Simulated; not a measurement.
# Charge state +1 of Cu_i (void) in SiC (P6_3mc)

Wanted: the geometry of Cu_i (void) at charge +1 in SiC (P6_3mc), and the states that it brings. We take a cell of 108 host atoms with 1 Cu put in.

Calculated with an electronic-structure code; plane-wave PAW DFT, r2SCAN; relaxation and single points of a defect supercell at fixed charge in a uniform background.

**1. The structure**

The cell holds 109 atoms: 54 Si, 54 C and 1 Cu. Its edges and angles: a = 9.236 Å, b = 9.236 Å, c = 15.108 Å, α = 90.0°, β = 90.0°, γ = 120.0°. It derives from SiC (space group P6_3mc). Nearest the centre at fractional (0.111, 0.222, 0.437): Cu109 at 0.00 Å, Si5 at 2.01 Å, Si53 at 2.01 Å, Si17 at 2.01 Å, C8 at 2.01 Å, C56 at 2.01 Å, C20 at 2.01 Å, Si74 at 2.37 Å. The cell carries charge +1.

Known beforehand: the electronic dielectric constant, (7.09, 7.09, 7.35), and the static one, (10.43, 10.43, 10.95), computed on the host (DFPT, PBEsol, on the r2SCAN cell), and a cell off the functional's own equilibrium shifts the ionic part.

The cell's shortest repeat is 9.2 Å.

**2. Relaxing the atoms, r2SCAN**

Random displacements of about 0.05 Å break the site symmetry at the start, so that the relaxation can reach a distorted minimum if there is one. Forces are taken at one point at (¼, ¼, ¼). The cell holds 1 electron fewer than the neutral one, with a uniform background that keeps it neutral on the whole.

qp1.relax/input.yaml reads:

```yaml
crystal:
  lattice:
    - [9.23599493, 0.0, 0.0]
    - [-4.61799746, 7.99860624, 0.0]
    - [0.0, 0.0, 15.1078644]
  atoms:
    - { symbol: Si, position: [0.11111111, 0.22222222, 0.8329854] }
    - { symbol: Si, position: [0.22222222, 0.11111111, 0.3329854] }
    - { symbol: Si, position: [0.22222222, 0.11111111, 0.66650102] }
    - { symbol: Si, position: [0.11111111, 0.22222222, 0.16650102] }
    - { symbol: Si, position: [0.0, 0.0, 0.49972248] }
[... 2 atom lines left out ...]
    - { symbol: C, position: [0.0, 0.0, 0.37436694] }
    - { symbol: C, position: [0.11111111, 0.22222222, 0.70799668] }
    - { symbol: C, position: [0.22222222, 0.11111111, 0.20799668] }
    - { symbol: C, position: [0.22222222, 0.11111111, 0.54152848] }
[... 2 atom lines left out ...]
    - { symbol: Si, position: [0.22222222, 0.44444444, 0.3329854] }
    - { symbol: Si, position: [0.22222222, 0.44444444, 0.66650102] }
[... 1 atom line left out ...]
    - { symbol: Si, position: [0.0, 0.33333333, 0.49972248] }
[... 2 atom lines left out ...]
    - { symbol: C, position: [0.0, 0.33333333, 0.37436694] }
[... 1 atom line left out ...]
    - { symbol: C, position: [0.22222222, 0.44444444, 0.20799668] }
    - { symbol: C, position: [0.22222222, 0.44444444, 0.54152848] }
[... 2 atom lines left out ...]
    - { symbol: Si, position: [0.22222222, 0.77777778, 0.3329854] }
[... 2 atom lines left out ...]
    - { symbol: Si, position: [0.0, 0.66666667, 0.49972248] }
[... 2 atom lines left out ...]
    - { symbol: C, position: [0.0, 0.66666667, 0.37436694] }
[... 2 atom lines left out ...]
    - { symbol: C, position: [0.22222222, 0.77777778, 0.54152848] }
[... 2 atom lines left out ...]
    - { symbol: Si, position: [0.55555556, 0.11111111, 0.3329854] }
[... 2 atom lines left out ...]
    - { symbol: Si, position: [0.33333333, 0.0, 0.49972248] }
[... 2 atom lines left out ...]
    - { symbol: C, position: [0.33333333, 0.0, 0.37436694] }
[... 2 atom lines left out ...]
    - { symbol: C, position: [0.55555556, 0.11111111, 0.54152848] }
[... 2 atom lines left out ...]
    - { symbol: Si, position: [0.55555556, 0.44444444, 0.3329854] }
[... 2 atom lines left out ...]
    - { symbol: Si, position: [0.33333333, 0.33333333, 0.49972248] }
[... 2 atom lines left out ...]
    - { symbol: C, position: [0.33333333, 0.33333333, 0.37436694] }
[... 2 atom lines left out ...]
    - { symbol: C, position: [0.55555556, 0.44444444, 0.54152848] }
[... 2 atom lines left out ...]
    - { symbol: Si, position: [0.55555556, 0.77777778, 0.3329854] }
[... 2 atom lines left out ...]
    - { symbol: Si, position: [0.33333333, 0.66666667, 0.49972248] }
[... 2 atom lines left out ...]
    - { symbol: C, position: [0.33333333, 0.66666667, 0.37436694] }
[... 2 atom lines left out ...]
    - { symbol: C, position: [0.55555556, 0.77777778, 0.54152848] }
[... 2 atom lines left out ...]
    - { symbol: Si, position: [0.88888889, 0.11111111, 0.3329854] }
    - { symbol: Si, position: [0.88888889, 0.11111111, 0.66650102] }
[... 1 atom line left out ...]
    - { symbol: Si, position: [0.66666667, 0.0, 0.49972248] }
[... 2 atom lines left out ...]
    - { symbol: C, position: [0.66666667, 0.0, 0.37436694] }
[... 1 atom line left out ...]
    - { symbol: C, position: [0.88888889, 0.11111111, 0.20799668] }
    - { symbol: C, position: [0.88888889, 0.11111111, 0.54152848] }
[... 2 atom lines left out ...]
    - { symbol: Si, position: [0.88888889, 0.44444444, 0.3329854] }
[... 2 atom lines left out ...]
    - { symbol: Si, position: [0.66666667, 0.33333333, 0.49972248] }
[... 2 atom lines left out ...]
    - { symbol: C, position: [0.66666667, 0.33333333, 0.37436694] }
[... 2 atom lines left out ...]
    - { symbol: C, position: [0.88888889, 0.44444444, 0.54152848] }
[... 2 atom lines left out ...]
    - { symbol: Si, position: [0.88888889, 0.77777778, 0.3329854] }
[... 2 atom lines left out ...]
    - { symbol: Si, position: [0.66666667, 0.66666667, 0.49972248] }
[... 2 atom lines left out ...]
    - { symbol: C, position: [0.66666667, 0.66666667, 0.37436694] }
[... 2 atom lines left out ...]
    - { symbol: C, position: [0.88888889, 0.77777778, 0.54152848] }
[... 1 atom line left out ...]
    - { symbol: Cu, position: [0.111111, 0.222222, 0.437048] }
  host:
    repeats: [3, 3, 1]
    atoms:
      - { symbol: Si, position: [0.33333333, 0.66666667, 0.8329854] }
      - { symbol: Si, position: [0.66666667, 0.33333333, 0.3329854] }
      # ... 10 more atoms of the perfect host
total_charge: 1
basis:
  ecutwfc: 500
  xc_grid: 2
hamiltonian:
  xc: r2scan
  pseudopotentials: { kind: paw, paw: { folder: soft_1 } }
kpoints:
  mp_grid: { grid: [1, 1, 1], shift: [0.25, 0.25, 0.25] }
scf:
  occupations: { method: fixed }
  max_iter: 60
output:
  forces: true
  charged_corrections:
    epsilon: [7.09, 7.09, 7.35]
    static_epsilon: [10.43, 10.43, 10.95]
    defect_position: [0.111111, 0.222222, 0.437048]
relax:
  f_tol: 0.02
  max_steps: 80
  random_displacement: { amplitude: 0.05, seed: 646 }
checkpoint:
  write: "../qp1.relax.run"
  compress: false
  write_wavefunctions: true
  write_every: 100000
```

Run with:

```
$ dft run input.yaml --threads 4 --pin off --max-ram 15073MiB --backend cpu --events-out ev --progress --plain --runs-dir out
```

Numbers of over 12 decimals in the logs are rounded to 6 here.

Output:

```text
[... repeated set-up lines and file paths are left out, and long positions are rounded to six places ...]
Engine: dft, aarch64-unknown-linux-gnu
Pseudopotentials: kind: paw
Pseudopotential: Si, paw, valence charge 4, recommended cutoff 500 eV (meta_gga), soft_1/Si.paw
Pseudopotential: C, paw, valence charge 4, recommended cutoff 500 eV (meta_gga), soft_1/C.paw
Pseudopotential: Cu, paw, valence charge 19, recommended cutoff 500 eV (meta_gga), soft_1/Cu.paw
Functional definition: r2SCAN
  parameter k0 = 0.174
  parameter k1 = 0.065
  parameter a1 = 4.9479
  exchange = r2scan_x(k0 = k0, k1 = k1, a1 = a1)
  correlation = r2scan_c
Crystal: 109 atoms, lattice volume = 1116.095 Å³
Basis set: ecut = 500 eV, 28399 PW (Γ), exchange–correlation on 144×144×240 points (8 copies of the dense FFT grid, shifted against one another)
Bands: 334, of which v1, the nominal top of the filled ones, is band 225 counted from 1 (224 counted from 0)
Symmetry: 1 space group operations
k-points: 1
Non-local potential: Si, projectors of the file, l = 0: 2, l = 1: 2, l = 2: 1
Non-local potential: C, projectors of the file, l = 0: 2, l = 1: 2, l = 2: 1
Non-local potential: Cu, projectors of the file, l = 0: 3, l = 1: 2, l = 2: 3, l = 3: 1
PAW form: soft (Blöchl's): semilocal exchange-correlation on the pseudo side does not see the compensation charge
PAW frozen core: Si, regenerated for the run's functional (the file was generated under x = pbe(κ = 0.804, μ = 0.219515), c = pbe(β = 0.066725))
PAW frozen core: C, regenerated for the run's functional (the file was generated under x = pbe(κ = 0.804, μ = 0.219515), c = pbe(β = 0.066725))
PAW frozen core: Cu, regenerated for the run's functional (the file was generated under x = pbe(κ = 0.804, μ = 0.219515), c = pbe(β = 0.066725))
PAW one-centre angular grid: Si, 302 points (default); XC on 160 Gauss nodes
PAW one-centre angular grid: C, 302 points (default); XC on 219 of its mesh's 2255 points in the sphere
PAW one-centre angular grid: Cu, 590 points (default); XC on 160 Gauss nodes
Initial density: superposition of atomic densities (chi_scale 0.1, normalization cell, long waves kept (reshape's long-wave potential 0.27 eV rms))
Initial wavefunctions: pseudopotential atomic-orbital guess
Functional: x = r2scan, c = r2scan; τ floored in thin density (d = 2e-4 eV/Å³)
SCF iter   1: F=—  HF=-54826.763060 eV  |F-HF|=—  |Δ(HF+E_count)|=         —  Δρ=1.33e-1  dr2=2.43e2  dr2_τ=2.76e1  ethr=3.10e-3  ⟨swp⟩=5.0  Hψ=1137  notcnv=0  defer=105
preconditioner: auto → Resta (q_TF=auto, 2.345 Å⁻¹)  ε∞=3.9  [insulator: Δε(μ)=3.301 eV  Ē_g=13.637 eV  n_scr=244 (ndim 8)  ℏωp=23.4 eV  f_vac=0.000  ε∞_Penn≈3.9]
SCF iter   2: F=—  HF=-54766.132110 eV  |F-HF|=—  |Δ(HF+E_count)|=    6.06e1  Δρ=4.94e-2  dr2=2.61e1  dr2_τ=2.73e0  ethr=3.10e-3  ⟨swp⟩=4.0  Hψ=739  notcnv=0  defer=105
SCF iter   3: F=—  HF=-54767.435529 eV  |F-HF|=—  |Δ(HF+E_count)|=    1.30e0  Δρ=1.87e-2  dr2=2.60e0  dr2_τ=8.82e-2  ethr=3.10e-3  ⟨swp⟩=3.0  Hψ=444  notcnv=0  defer=106
SCF iter   4: F=—  HF=-54767.976160 eV  |F-HF|=—  |Δ(HF+E_count)|=   5.41e-1  Δρ=5.62e-3  dr2=2.14e-1  dr2_τ=5.94e-3  ethr=5.78e-4  ⟨swp⟩=2.0  Hψ=361  notcnv=0  defer=107
SCF iter   5: F=—  HF=-54767.962325 eV  |F-HF|=—  |Δ(HF+E_count)|=   1.38e-2  Δρ=4.49e-3  dr2=1.37e-1  dr2_τ=2.82e-3  ethr=4.77e-5  ⟨swp⟩=3.0  Hψ=697  notcnv=0  defer=107
SCF iter   6: F=—  HF=-54767.933537 eV  |F-HF|=—  |Δ(HF+E_count)|=   2.88e-2  Δρ=1.81e-3  dr2=2.27e-2  dr2_τ=1.68e-4  ethr=3.05e-5  ⟨swp⟩=2.0  Hψ=457  notcnv=0  defer=107
SCF iter   7: F=—  HF=-54767.929104 eV  |F-HF|=—  |Δ(HF+E_count)|=   4.43e-3  Δρ=4.55e-4  dr2=1.43e-3  dr2_τ=1.66e-5  ethr=5.05e-6  ⟨swp⟩=2.0  Hψ=457  notcnv=0  defer=107
SCF iter   8: F=—  HF=-54767.928308 eV  |F-HF|=—  |Δ(HF+E_count)|=   7.95e-4  Δρ=6.79e-5  dr2=3.06e-5  dr2_τ=4.89e-7  ethr=3.18e-7  ⟨swp⟩=3.0  Hψ=456  notcnv=0  defer=105
SCF iter   9: F=-54767.928300 eV  HF=-54767.928301 eV  |F-HF|=4.67e-7  |Δ(HF+E_count)|=   7.36e-6  Δρ=7.63e-6  dr2=8.17e-7  dr2_τ=5.30e-8  ethr=2.22e-9  ⟨swp⟩=5.0  Hψ=1111  notcnv=0
SCF 1 converged in 9 iterations: F = -54767.928300 eV  dr2 = 8.17e-7
  greatest PAW one-centre occupation: 1.002 electrons in one spin orbital (limit 2), on the Cu atom at site 108 (counted from 0), in its partial waves of l = 0
relax step   1: F+E_penalty+E_count = -54767.92830023 eV  Δ(F+E_penalty+E_count) = +0.000e0 eV  max|allowed force component| = 6.138e0 eV/Å  Δτ_max = 0.0000 Å  (9 SCF iters, dr2 threshold 1.00e-5 eV, accepted)
[... the SCF cycles and remarks between the steps are left out from here to the last step ...]
relax step   2: F+E_penalty+E_count = -54772.07023163 eV  Δ(F+E_penalty+E_count) = -4.142e0 eV  max|allowed force component| = 1.702e0 eV/Å  Δτ_max = 0.1342 Å  (7 SCF iters, dr2 threshold 1.00e-4 eV, accepted)
relax step   3: F+E_penalty+E_count = -54773.21441442 eV  Δ(F+E_penalty+E_count) = -1.144e0 eV  max|allowed force component| = 3.823e-1 eV/Å  Δτ_max = 0.2000 Å  (7 SCF iters, dr2 threshold 1.00e-4 eV, accepted)
relax step   4: F+E_penalty+E_count = -54773.25025685 eV  Δ(F+E_penalty+E_count) = -3.584e-2 eV  max|allowed force component| = 1.922e-1 eV/Å  Δτ_max = 0.1227 Å  (6 SCF iters, dr2 threshold 9.13e-6 eV, accepted)
relax step   5: F+E_penalty+E_count = -54773.25191665 eV  Δ(F+E_penalty+E_count) = -1.660e-3 eV  max|allowed force component| = 2.180e-1 eV/Å  Δτ_max = 0.0139 Å  (6 SCF iters, dr2 threshold 2.31e-6 eV, accepted)
relax step   6: F+E_penalty+E_count = -54773.26152654 eV  Δ(F+E_penalty+E_count) = -9.610e-3 eV  max|allowed force component| = 9.354e-2 eV/Å  Δτ_max = 0.0159 Å  (6 SCF iters, dr2 threshold 1.20e-5 eV, accepted)
relax step   7: F+E_penalty+E_count = -54773.26222228 eV  Δ(F+E_penalty+E_count) = -6.957e-4 eV  max|allowed force component| = 7.738e-2 eV/Å  Δτ_max = 0.0225 Å  (6 SCF iters, dr2 threshold 1.61e-6 eV, accepted)
relax step   8: F+E_penalty+E_count = -54773.26313678 eV  Δ(F+E_penalty+E_count) = -9.145e-4 eV  max|allowed force component| = 4.427e-2 eV/Å  Δτ_max = 0.0120 Å  (6 SCF iters, dr2 threshold 1.10e-6 eV, accepted)
relax step   9: F+E_penalty+E_count = -54773.26360643 eV  Δ(F+E_penalty+E_count) = -4.696e-4 eV  max|allowed force component| = 6.679e-3 eV/Å  Δτ_max = 0.0022 Å  (5 SCF iters, dr2 threshold 6.42e-7 eV, accepted)
iter 1 solved again at ethr=5.25e-11 eV; its pass at ethr=3.10e-3 eV (dr2=2.36e-7 eV) is discarded
SCF iter   1: F=—  HF=-54773.263606 eV  |F-HF|=—  |Δ(HF+E_count)|=         —  Δρ=5.84e-6  dr2=2.36e-7  dr2_τ=1.09e-8  ethr=5.25e-11  ⟨swp⟩=1.0  Hψ=752  notcnv=0  defer=104
SCF iter   2: F=-54773.263606 eV  HF=-54773.263606 eV  |F-HF|=2.87e-8  |Δ(HF+E_count)|=   4.62e-8  Δρ=3.34e-6  dr2=7.86e-8  dr2_τ=1.55e-9  ethr=2.22e-11  ⟨swp⟩=3.0  Hψ=917  notcnv=0
SCF 10 converged in 2 iterations: F = -54773.263606 eV  dr2 = 7.86e-8
relax step  10: F+E_penalty+E_count = -54773.26360646 eV  Δ(F+E_penalty+E_count) = -2.242e-8 eV  max|allowed force component| = 6.641e-3 eV/Å  Δτ_max = 0.0000 Å  (2 SCF iters, accepted)
NSCF: frozen V_eff on 1 k-points
the band table was solved once a step of the walk had ended and its energy, with any forces and stress, was formed, with the checks that follow a solve (1726 applications of the Hamiltonian). They found nothing against the state; [...]
iter 1 solved again at ethr=1.75e-11 eV; its pass at ethr=3.10e-3 eV (dr2=7.86e-8 eV) is discarded
SCF iter   1: F=—  HF=-54773.263606 eV  |F-HF|=—  |Δ(HF+E_count)|=         —  Δρ=3.34e-6  dr2=7.85e-8  dr2_τ=1.55e-9  ethr=1.75e-11  ⟨swp⟩=1.0  Hψ=930  notcnv=0
SCF iter   2: F=-54773.263606 eV  HF=-54773.263606 eV  |F-HF|=1.15e-8  |Δ(HF+E_count)|=   2.14e-8  Δρ=2.15e-6  dr2=3.40e-8  dr2_τ=6.12e-10  ethr=1.74e-11  ⟨swp⟩=3.0  Hψ=788  notcnv=0
SCF 11 converged in 2 iterations: F = -54773.263606 eV  dr2 = 3.40e-8
NSCF: frozen V_eff on 1 k-points
the band table was solved once a step of the walk had ended and its energy, with any forces and stress, was formed, with the checks that follow a solve (1068 applications of the Hamiltonian). They found nothing against the state; [...]
SCF converged after 2 iterations
Free energy (F): -54773.263606 eV
Harris-Foulkes:  -54773.263606 eV  (|F-HF|=1.15e-8)
Internal energy: -54773.263606 eV  (E = F + TS)
E sigma→0 (E₀):  -54773.263606 eV
Fermi energy:    9.370796 eV
--- Per-component energies (eV) ---
  E_band       = 909.035465
  E_kinetic    = 7473.342056
  E_local      = -13396.069209  (includes V_loc(G=0)·N_el)
  E_nonlocal   = 3283.666968
  E_hartree    = 5497.250226
  E_xc         = -5537.098560
  E_vxc        = -6449.169720  (∫ρ·V_xc dr)
  E_paw        = -35310.624847  (= ΣΔE_a)
  E_vpaw       = -1299.010815  (= ΣTr[D̂ρ^β])
  E_aug_tail   = 0.001215  (compensation charges beyond the density's cutoff)
  E_vtau       = 301.768256  (kinetic-family band-sum trace: ∫τ·v_τ [+ j·A + Jᵃ·Aᵃ] dr)
  E_ewald      = -16777.965170
  E_core_change = -5.766284  (= ΣΔE_core)
  E_smearing   = -0.000000  (= −TS)
  E_closure    = -0.000000  (closes the sum)
  E_deformation_potential = 18.317053  (in the stress; not in F)
  Σ components = -54773.263606   (vs F -54773.263606, Δ=0.00e0)
--- Forces (eV/Å), atoms counted from 1 ---
  atom   1  Si    -0.00001959     0.00001984    -0.00031288
  atom   2  Si    -0.00398522     0.00317184     0.00291526
  [... 2 atoms left out ...]
  atom   5  Si     0.00108149     0.00259316    -0.00266499
  [... 2 atoms left out ...]
  atom   8  C      0.00037991    -0.00011736    -0.00212357
  [... 5 atoms left out ...]
  atom  14  Si    -0.00240602    -0.00665606     0.00468040
  [... 2 atoms left out ...]
  atom  17  Si     0.00068872    -0.00084698    -0.00424230
  [... 2 atoms left out ...]
  atom  20  C      0.00009069    -0.00014152    -0.00278071
  [... 32 atoms left out ...]
  atom  53  Si    -0.00109328    -0.00225819    -0.00315100
  [... 2 atoms left out ...]
  atom  56  C      0.00118984    -0.00080503    -0.00273157
  [... 17 atoms left out ...]
  atom  74  Si     0.00444181     0.00569371     0.00463619
  [... 34 atoms left out ...]
  atom 109  Cu     0.00244174    -0.00436242    -0.00377613
  max |Σ_I F_I| component: 4.07e-2 eV/Å
--- Charged-cell corrections in eV (Makov–Payne, q = +1.000 e, ε = [10.430, 10.430, 10.950]) ---
  F (periodic)     = -54773.263606  (uncorrected; the corrections below are reported, never added to it)
  E_corr1          = +0.166523  (monopole, q²α_M/2ε̄L, of the cell on which ε is isotropic)
  F Makov-Payne    = -54773.097084  (F + E_corr1; no measured alignment; for a localised charge, not one spread in a band: unchecked)
  no potential alignment in this run, which stands beside a crystal: run the host's input off dft write-host-input, and read the two finished runs by dft place-levels (neither reads a slab, a wire or a sheet, whose cell leaves a vacuum)
--- Band table (eV) ---
  k-point 0: bands = ["-107.2427", "-63.1586", "-63.0886", "-63.0871", [... 326 left out ...] "18.2780", "18.3310", "18.3680", "18.4077"]
--- Relaxed structure (10 steps of the walk, 10 accepted, 0 SCFs on fresh bases) ---
  F+E_penalty+E_count = -54773.26360646 eV   max|allowed force component| = 6.641e-3 eV/Å
  atoms:
    - { symbol: Si, position: [0.111294, 0.221677, 0.833549] }
    - { symbol: Si, position: [0.227549, 0.105374, 0.328244] }
    [... 2 atoms left out ...]
    - { symbol: Si, position: [-0.005683, -0.009144, 0.504408] }
    [... 2 atoms left out ...]
    - { symbol: C, position: [-0.006547, -0.008924, 0.373380] }
    [... 5 atoms left out ...]
    - { symbol: Si, position: [0.228233, 0.457474, 0.328311] }
    [... 2 atoms left out ...]
    - { symbol: Si, position: [-0.005068, 0.338177, 0.504421] }
    [... 2 atoms left out ...]
    - { symbol: C, position: [-0.005013, 0.338000, 0.373310] }
    [... 32 atoms left out ...]
    - { symbol: Si, position: [0.342222, 0.338748, 0.504408] }
    [... 2 atoms left out ...]
    - { symbol: C, position: [0.341914, 0.339513, 0.373417] }
    [... 17 atoms left out ...]
    - { symbol: Si, position: [0.875486, 0.104717, 0.328304] }
    [... 34 atoms left out ...]
    - { symbol: Cu, position: [0.110728, 0.222273, 0.413737] }
```

Run time: 5.2 min. Hardware: 4 threads of Arm Neoverse V1, shared host; peak memory 3 GiB.

Step by step:

```tsv
step	energy less that of the first step (eV)	largest force component (eV/Å)
1	0.0000	6.1380
2	-4.1419	1.7016
3	-5.2861	0.3823
4	-5.3220	0.1922
5	-5.3236	0.2180
6	-5.3332	0.0935
7	-5.3339	0.0774
8	-5.3348	0.0443
9	-5.3353	0.0067
10	-5.3353	0.0066
```

The atoms that moved most (Å, from the sites as typed, ahead of the random displacement, the mean shift of all atoms taken out):

```tsv
atom	dx	dy	dz	length
Cu109	-0.002	0.001	-0.351	0.351
Si74	-0.093	-0.050	-0.070	0.126
Si14	-0.003	0.105	-0.070	0.126
Si2	0.077	-0.045	-0.071	0.114
Si17	-0.067	0.040	0.072	0.106
Si53	0.059	0.044	0.072	0.103
Si5	-0.009	-0.072	0.072	0.102
C20	-0.066	0.038	-0.015	0.078
```

The largest force component ends at 0.0066 eV/Å, within the tolerance of 0.02 eV/Å. The energy fell by 5.34 eV, counted from the randomly displaced start.

Neighbours of Cu109 at the end:

```tsv
atom	distance (Å)
C56	1.947
C8	1.947
C20	1.950
Si2	2.272
Si14	2.281
Si74	2.282
Si5	2.303
Si53	2.303
Si17	2.305
```

[end of part 1 of 2]

[Logs are printed without paths, hosts, clocks, repeated set-up lines and the standing remarks that a program may print on its own settings, such as how far it seeks lower states.]

[Hosts, paths, dates, database ids (printed as entryN), source tags and the programs' standing remarks are cut or masked in the printed files.]

[A defect's name tells the site on which it was built; relaxed atoms can leave that site.]

[For some hosts the program warned that the k-mesh of the response run may be too coarse for force constants and the static dielectric constant; such warnings are not shown here.]
